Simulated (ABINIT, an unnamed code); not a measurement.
# K2NaInF6 (Fm-3m): bands and cutoff in G0W0 with ABINIT

Wanted: a converged G0W0 gap of K2NaInF6 (Fm-3m), or an estimate of the limit.

Main program and level: ABINIT 10.8.3; PBEsol and many-body steps on it, plane waves.

## (1) The structure

It takes space group Fm-3m (No. 225, cubic). The conventional cell has a = 8.732 Å, b = 8.732 Å, c = 8.732 Å, α = 90.00°, β = 90.00°, γ = 90.00°. Nearest to K lie 12 F at 3.09 Å. Nearest to Na lie 6 F at 2.27 Å. Nearest to In lie 6 F at 2.10 Å. Nearest to F lie 1 In at 2.10 Å and 1 Na at 2.27 Å and 4 K at 3.09 Å. Farther neighbours and most contacts between anions are not listed.

The cell and positions are those that the Materials Project relaxed with its own functionals (PBE, PBE+U or r2SCAN), kept fixed.

## (2) Empty states on the mesh, 2×2×2 mesh, 473 bands

This step: ABINIT 10.8.3; DFT, PBEsol, plane waves, norm-conserving pseudopotentials.

The sums over transitions need many empty states on a uniform mesh; this step solves for them.

Contents of run.abi:

```
acell 3*1.0 Angstrom
rprim 
  0.000000000000 4.365792000000 4.365792000000
  4.365792000000 0.000000000000 4.365792000000
  4.365792000000 4.365792000000 0.000000000000
ntypat 4
znucl 19 11 49 9
natom 10
typat 1 1 2 3 4 4 4 4 4 4
xred 
  0.750000000000 0.750000000000 0.750000000000
  0.250000000000 0.250000000000 0.250000000000
  0.500000000000 0.500000000000 0.500000000000
  0.000000000000 0.000000000000 0.000000000000
  0.759484000000 0.240516000000 0.240516000000
  0.240516000000 0.240516000000 0.759484000000
  0.240516000000 0.759484000000 0.759484000000
  0.240516000000 0.759484000000 0.240516000000
  0.759484000000 0.240516000000 0.759484000000
  0.759484000000 0.759484000000 0.240516000000
pp_dirpath "pseudos"
pseudos "K.upf, Na.upf, In.upf, F.upf"
ecut 38
ngkpt 2 2 2
nshiftk 1
shiftk 0 0 0
kptopt 1
chksymbreak 0
iscf -2
irdden 1
istwfk *1
nband 473
nbdbuf 42
tolwfr 1e-09
nstep 60
prtvol 0
indata_prefix "in"
outdata_prefix "out"
tmpdata_prefix "tmp"
```

The run is started by

```bash
OMP_NUM_THREADS=2 mpirun -n 3 abinit run.abi > log
```

Numbers of over 12 decimals in the logs are rounded to 6 here.

What it wrote:

```text
.Version 10.8.3 of ABINIT. v10.8.2 released Aug 2026.

 Symmetries : space group Fm -3 m (#225); Bravais cF (face-center cubic)
[... echo of the input left out ...]
== DATASET  1 ==================================================================
-   mpi_nproc: 3, omp_nthreads: 2 (-1 if OMP is not activated)

--- !DatasetInfo
iteration_state: {dtset: 1, }
dimensions: {natom: 10, nkpt: 3, mband: 473, nsppol: 1, nspinor: 1, nspden: 1, mpw: 12627, }
cutoff_energies: {ecut:  38.0, pawecutdg:  -1.0, }
[...]
3.79438    3.79533    3.79533    3.82546    3.82546    3.82550    3.83061    3.83062
   3.83071    3.83195    3.83201    3.85368    3.85812    3.87712    3.87945    3.88919
   3.89002
 prteigrs : prtvol=0 or 1, do not print more k-points.

== END DATASET(S) ==============================================================
================================================================================

 -outvars: echo values of variables after computation  --------
            nband         473
             nkpt           3
          spgroup         225
 [... the other variables as echoed above ...]

 Calculation completed.
```

It took 8.2 min on 3 MPI ranks of Intel Xeon Platinum 8259CL at 2.50GHz (Skylake/Cascade Lake), shared host; peak memory 0.71 GiB; 41 min of CPU time.

Numbers from this step:

* gap: 5.132 eV
* k of the valence top: 0, 0, 0
* k of the conduction bottom: 0, 0, 0
* least direct gap: 5.132 eV
* k points computed: 3
* lowest point of the top converged band, above the valence top: 98.7248 eV

On this mesh the gap is 5.132 eV.

The density comes from a self-consistent run that is not shown.

## (3) Screening, 2×2×2 mesh, 93 bands, screening to 76.2 eV

The RPA dielectric matrix is built and inverted for each q.

This step: RPA screening on PBEsol, plane waves, norm-conserving pseudopotentials.

Changes to run.abi since step 2:

```diff
@@ -28,10 +28,11 @@
 chksymbreak 0
-iscf -2
-irdden 1
 istwfk *1
-nband 473
-nbdbuf 42
-tolwfr 1e-09
-nstep 60
-prtvol 0
+occopt 1
+irdwfk 1
+optdriver 3
+nband 93
+ecuteps 2.8
+inclvkb 2
+awtr 1
+symchi 1
 indata_prefix "in"
```

The run is started by

```bash
OMP_NUM_THREADS=1 mpirun -n 8 abinit run.abi > log
```

What it wrote:

```text
.Version 10.8.3 of ABINIT. v10.8.2 released Aug 2026.

 Symmetries : space group Fm -3 m (#225); Bravais cF (face-center cubic)
[... echo of the input left out ...]
== DATASET  1 ==================================================================
-   mpi_nproc: 8, omp_nthreads: 1 (-1 if OMP is not activated)

--- !DatasetInfo
iteration_state: {dtset: 1, }
dimensions: {natom: 10, nkpt: 3, mband: 93, nsppol: 1, nspinor: 1, nspden: 1, mpw: 12627, }
cutoff_energies: {ecut:  38.0, pawecutdg:  -1.0, }
electrons: {nelect:   9.00000000E+01, charge:   0.00000000E+00, occopt:   1.00000000E+00, tsmear:   1.00000000E-02, }

 SCREENING: Calculation of the susceptibility and dielectric matrices

 Based on a program developped by R.W. Godby, V. Olevano, G. Onida, and L. Reining.
 Incorporated in ABINIT by V. Olevano, G.-M. Rignanese, and M. Torrent.
.Using double precision arithmetic ; gwpc =  8

[... cell and pseudopotentials left out ...]
--------------------------------------------------------------------------------

 ==== K-mesh for the wavefunctions ====
 Number of points in the irreducible wedge :     3
[... list of points left out ...]
 Together with 48 symmetry operations and time-reversal symmetry
 yields     8 points in the full Brillouin Zone.

 ==== Q-mesh for the screening function ====
 Number of points in the irreducible wedge :     3
[... list of points left out ...]
 Together with 48 symmetry operations and time-reversal symmetry
 yields     8 points in the full Brillouin Zone.

 setmesh: FFT mesh size selected  =    45x   45x   45
          total number of points  =        91125

 vcoul_init : cutoff-mode = AUXILIARY_FUNCTION
 q-points for optical limit:   1
     1)      0.000010    0.000020    0.000030

- screening: taking advantage of time-reversal symmetry
- Maximum band index for partially occupied states nbvw = 45
- Remaining bands to be divided among processors   nbcw = 48
- Number of bands treated by each node ~6

 Number of electrons calculated from density =   90.0000; Expected =   90.0000
 average of density, n =  0.080136
 r_s =    1.4389
 omega_plasma =   27.3067 [eV]

 calculating chi0 at frequencies [eV] :
  1    0.000000E+00    0.000000E+00
  2    0.000000E+00    2.730669E+01

--------------------------------------------------------------------------------
  q-point number  1        q = ( 0.000000, 0.000000, 0.000000) [r.l.u.]
--------------------------------------------------------------------------------
[... chi0 elements left out ...]
 For q-point:  0.000010 0.000020 0.000030
  dielectric constant =   1.9134
  dielectric constant without local fields =   2.0581

  Average fulfillment of the sum rule on Im[epsilon] for q-point    1 :     20.25  [%]
[... wings left out ...]
  q-point number  2        q = ( 0.500000, 0.000000, 0.000000) [r.l.u.]
--------------------------------------------------------------------------------
[... chi0 elements left out ...]
  Average fulfillment of the sum rule on Im[epsilon] for q-point    2 :     24.52  [%]

 [... 1 further q-points ...]
```

Wall time 28 s (8 MPI ranks); peak memory 4.1 GiB.

Numbers from this step:

| Quantity | Value |
| --- | --- |
| ε∞ with local fields, on this mesh, along the program's q direction | 1.913 |
| the same without local fields | 2.058 |
| plasma frequency | 27.31 eV |
| plane waves in the screening matrix | 259 |

Local fields lower ε∞ by 7 %. On a Γ-centred mesh this coarse the value itself is usually too large, while a short band sum pulls it down.

## (4) 93 bands, 76.2 eV

The self-energy is evaluated for the states that the input lists, and the levels follow from it, in one-shot runs by the linearised quasiparticle equation.

This step: G0W0 on PBEsol, plane waves, norm-conserving pseudopotentials.

Changes to run.abi since step 3:

```diff
@@ -31,8 +31,15 @@
 irdwfk 1
-optdriver 3
+optdriver 4
 nband 93
+gwcalctyp 0
+ecutsigx 38
+symsigma 1
+nkptgw 1
+kptgw 
+  0.0000000000 0.0000000000 0.0000000000
+bdgw 
+  43 49
 ecuteps 2.8
-inclvkb 2
-awtr 1
-symchi 1
+irdscr 1
+ppmodel 1
 indata_prefix "in"
```

What it wrote:

```text
.Version 10.8.3 of ABINIT. v10.8.2 released Aug 2026.

 Symmetries : space group Fm -3 m (#225); Bravais cF (face-center cubic)
[... echo of the input left out ...]
== DATASET  1 ==================================================================
-   mpi_nproc: 8, omp_nthreads: 1 (-1 if OMP is not activated)

--- !DatasetInfo
iteration_state: {dtset: 1, }
dimensions: {natom: 10, nkpt: 3, mband: 93, nsppol: 1, nspinor: 1, nspden: 1, mpw: 12627, }
cutoff_energies: {ecut:  38.0, pawecutdg:  -1.0, }
electrons: {nelect:   9.00000000E+01, charge:   0.00000000E+00, occopt:   1.00000000E+00, tsmear:   1.00000000E-02, }

 SIGMA: Calculation of the GW corrections

 Based on a program developped by R.W. Godby, V. Olevano, G. Onida, and L. Reining.
 Incorporated in ABINIT by V. Olevano, G.-M. Rignanese, and M. Torrent.
.Using double precision arithmetic ; gwpc =  8

[... cell and pseudopotentials left out ...]
--------------------------------------------------------------------------------

 ==== K-mesh for the wavefunctions ====
 Number of points in the irreducible wedge :     3
[... list of points left out ...]
 Together with 48 symmetry operations and time-reversal symmetry
 yields     8 points in the full Brillouin Zone.

 ==== Q-mesh for screening function ====
 Number of points in the irreducible wedge :     3
[... list of points left out ...]
 Together with 48 symmetry operations and time-reversal symmetry
 yields     8 points in the full Brillouin Zone.

 vcoul_init : cutoff-mode = AUXILIARY_FUNCTION
 q-points for optical limit:   1
     1)      0.000010    0.000020    0.000030
 setmesh: FFT mesh size selected  =    72x   72x   72
          total number of points  =       373248

 Number of electrons calculated from density =   90.0000; Expected =   90.0000
 average of density, n =  0.080136
 r_s =    1.4389
 omega_plasma =   27.3067 [eV]

 === KS Band Gaps ===
  >>>> For spin  1
   Minimum direct gap =   5.1322 [eV], located at k-point      :   0.0000  0.0000  0.0000
   Fundamental gap    =   5.1322 [eV], Top of valence bands at :   0.0000  0.0000  0.0000
                                       Bottom of conduction at :   0.0000  0.0000  0.0000
 SIGMA fundamental parameters:
 PLASMON POLE MODEL  1
 number of plane-waves for SigmaX                12627
 number of plane-waves for SigmaC and W            259
 number of plane-waves for wavefunctions         12627
 number of bands                                    93
 number of independent spin polarizations            1
 number of spinorial components                      1
 number of k-points in IBZ                           3
 number of q-points in IBZ                           3
 number of symmetry operations                      48
 number of k-points in BZ                            8
 number of q-points in BZ                            8
 number of frequencies for dSigma/dE                 9
 frequency step for dSigma/dE [eV]                0.25
 number of omega for Sigma on real axis              0
 max omega for Sigma on real axis  [eV]           0.00
 zcut for avoiding poles [eV]                     0.10

 EPSILON^-1 parameters (SCR file):
 dimension of the eps^-1 matrix on file            259
 dimension of the eps^-1 matrix used               259
 number of plane-waves for wavefunctions         12627
 number of bands                                    93
 number of q-points in IBZ                           3
 number of frequencies                               2
 number of real frequencies                          1
 number of imag frequencies                          1

 matrix elements of self-energy operator (all in [eV])

 Perturbative Calculation

--- !SelfEnergy_ee
iteration_state: {dtset: 1, }
kpoint     : [   0.000,    0.000,    0.000, ]
spin       : 1
KS_gap     :    5.132
QP_gap     :    9.528
Delta_QP_KS:    4.395
data: !SigmaeeData |
     Band     E0 <VxcDFT>   SigX SigC(E0)      Z dSigC/dE  Sig(E)    E-E0       E
       43  -0.693 -22.294 -29.769   5.034   0.802  -0.246 -24.253  -1.959  -2.652
       44  -0.693 -22.294 -29.769   5.034   0.802  -0.246 -24.253  -1.959  -2.652
       45  -0.693 -22.294 -29.769   5.034   0.802  -0.246 -24.253  -1.959  -2.652
       46   4.439 -12.502  -8.051  -1.718   0.892  -0.121 -10.066   2.437   6.876
       47   8.677 -10.689  -5.399  -1.976   0.899  -0.113  -7.710   2.979  11.656
       48   8.677 -10.689  -5.399  -1.976   0.899  -0.113  -7.710   2.979  11.656
       49   8.677 -10.689  -5.399  -1.976   0.899  -0.113  -7.710   2.979  11.656

== END DATASET(S) ==============================================================
================================================================================

 -outvars: echo values of variables after computation  --------
           etotal      0.0000000000E+00
            nband          93
             nkpt           3
          spgroup         225
 [... the other variables as echoed above ...]

 Calculation completed.
```

Elapsed: 11 s, on 8 MPI ranks; peak memory 2.7 GiB; 86 s of CPU time.

Numbers from this step:

* G0W0 gap on the points computed: 9.528 eV
* starting gap on the mesh: 5.132 eV
* k of the valence top: 0, 0, 0
* k of the conduction bottom: 0, 0, 0
* Z at the valence top: 0.802
* Z at the conduction bottom: 0.892
* least direct G0W0 gap on the computed points: 9.528 eV

The gap on the mesh goes from 5.13 eV to 9.53 eV, a correction of +4.40 eV.

## (5) Screening, 2×2×2 mesh, 202 bands, screening to 141.5 eV

This step: RPA screening on PBEsol, plane waves, norm-conserving pseudopotentials.

Changes to run.abi since step 4:

```diff
@@ -31,15 +31,8 @@
 irdwfk 1
-optdriver 4
-nband 93
-gwcalctyp 0
-ecutsigx 38
-symsigma 1
-nkptgw 1
-kptgw 
-  0.0000000000 0.0000000000 0.0000000000
-bdgw 
-  43 49
-ecuteps 2.8
-irdscr 1
-ppmodel 1
+optdriver 3
+nband 202
+ecuteps 5.2
+inclvkb 2
+awtr 1
+symchi 1
 indata_prefix "in"
```

What it wrote:

```text
.Version 10.8.3 of ABINIT. v10.8.2 released Aug 2026.

 Symmetries : space group Fm -3 m (#225); Bravais cF (face-center cubic)
[... echo of the input left out ...]
== DATASET  1 ==================================================================
-   mpi_nproc: 8, omp_nthreads: 1 (-1 if OMP is not activated)

--- !DatasetInfo
iteration_state: {dtset: 1, }
dimensions: {natom: 10, nkpt: 3, mband: 202, nsppol: 1, nspinor: 1, nspden: 1, mpw: 12627, }
cutoff_energies: {ecut:  38.0, pawecutdg:  -1.0, }
electrons: {nelect:   9.00000000E+01, charge:   0.00000000E+00, occopt:   1.00000000E+00, tsmear:   1.00000000E-02, }

 SCREENING: Calculation of the susceptibility and dielectric matrices

 Based on a program developped by R.W. Godby, V. Olevano, G. Onida, and L. Reining.
 Incorporated in ABINIT by V. Olevano, G.-M. Rignanese, and M. Torrent.
.Using double precision arithmetic ; gwpc =  8

[... cell and pseudopotentials left out ...]
--------------------------------------------------------------------------------

 ==== K-mesh for the wavefunctions ====
 Number of points in the irreducible wedge :     3
[... list of points left out ...]
 Together with 48 symmetry operations and time-reversal symmetry
 yields     8 points in the full Brillouin Zone.

 ==== Q-mesh for the screening function ====
 Number of points in the irreducible wedge :     3
[... list of points left out ...]
 Together with 48 symmetry operations and time-reversal symmetry
 yields     8 points in the full Brillouin Zone.

 setmesh: FFT mesh size selected  =    45x   45x   45
          total number of points  =        91125

 vcoul_init : cutoff-mode = AUXILIARY_FUNCTION
 q-points for optical limit:   1
     1)      0.000010    0.000020    0.000030

- screening: taking advantage of time-reversal symmetry
- Maximum band index for partially occupied states nbvw = 45
- Remaining bands to be divided among processors   nbcw = 157
- Number of bands treated by each node ~19

 Number of electrons calculated from density =   90.0000; Expected =   90.0000
 average of density, n =  0.080136
 r_s =    1.4389
 omega_plasma =   27.3067 [eV]

 calculating chi0 at frequencies [eV] :
  1    0.000000E+00    0.000000E+00
  2    0.000000E+00    2.730669E+01

--------------------------------------------------------------------------------
  q-point number  1        q = ( 0.000000, 0.000000, 0.000000) [r.l.u.]
--------------------------------------------------------------------------------
[... chi0 elements left out ...]
 For q-point:  0.000010 0.000020 0.000030
  dielectric constant =   1.9829
  dielectric constant without local fields =   2.1688

  Average fulfillment of the sum rule on Im[epsilon] for q-point    1 :     43.06  [%]
[... wings left out ...]
  q-point number  2        q = ( 0.500000, 0.000000, 0.000000) [r.l.u.]
--------------------------------------------------------------------------------
[... chi0 elements left out ...]
  Average fulfillment of the sum rule on Im[epsilon] for q-point    2 :     47.50  [%]

 [... 1 further q-points ...]
```

It took 81 s on 8 MPI ranks; peak memory 4.6 GiB; 11 min of CPU time.

This step gave:

| Item | Value |
| --- | --- |
| ε∞ with local fields, on this mesh, along the program's q direction | 1.983 |
| the same without local fields | 2.169 |
| plasma frequency | 27.31 eV |
| plane waves in the screening matrix | 609 |

(Continued in part 2 of 2.)

[Paths, hosts, dates, memory and timing lines, banners, echoed tables and standing remarks are left out of the program output.]

[Logs are printed without paths, hosts, clocks, repeated set-up lines and the standing remarks that a program may print on its own settings, such as how far it seeks lower states.]

[Runs of the session that timed out or met a known fault of the program may be left out.]

[Hosts, paths, dates, database ids (printed as entryN), source tags and the programs' standing remarks are cut or masked in the printed files.]

[G0W0 gaps are taken among the corrected bands and points alone; a level outside them can change the order at an edge.]

[Where the unnamed code stands beside ABINIT at settings called matched, ABINIT's density can come from a denser mesh and the files from another edition; pairs whose starting gaps differed by over 0.03 eV were left out, so agreement reads better than it is.]
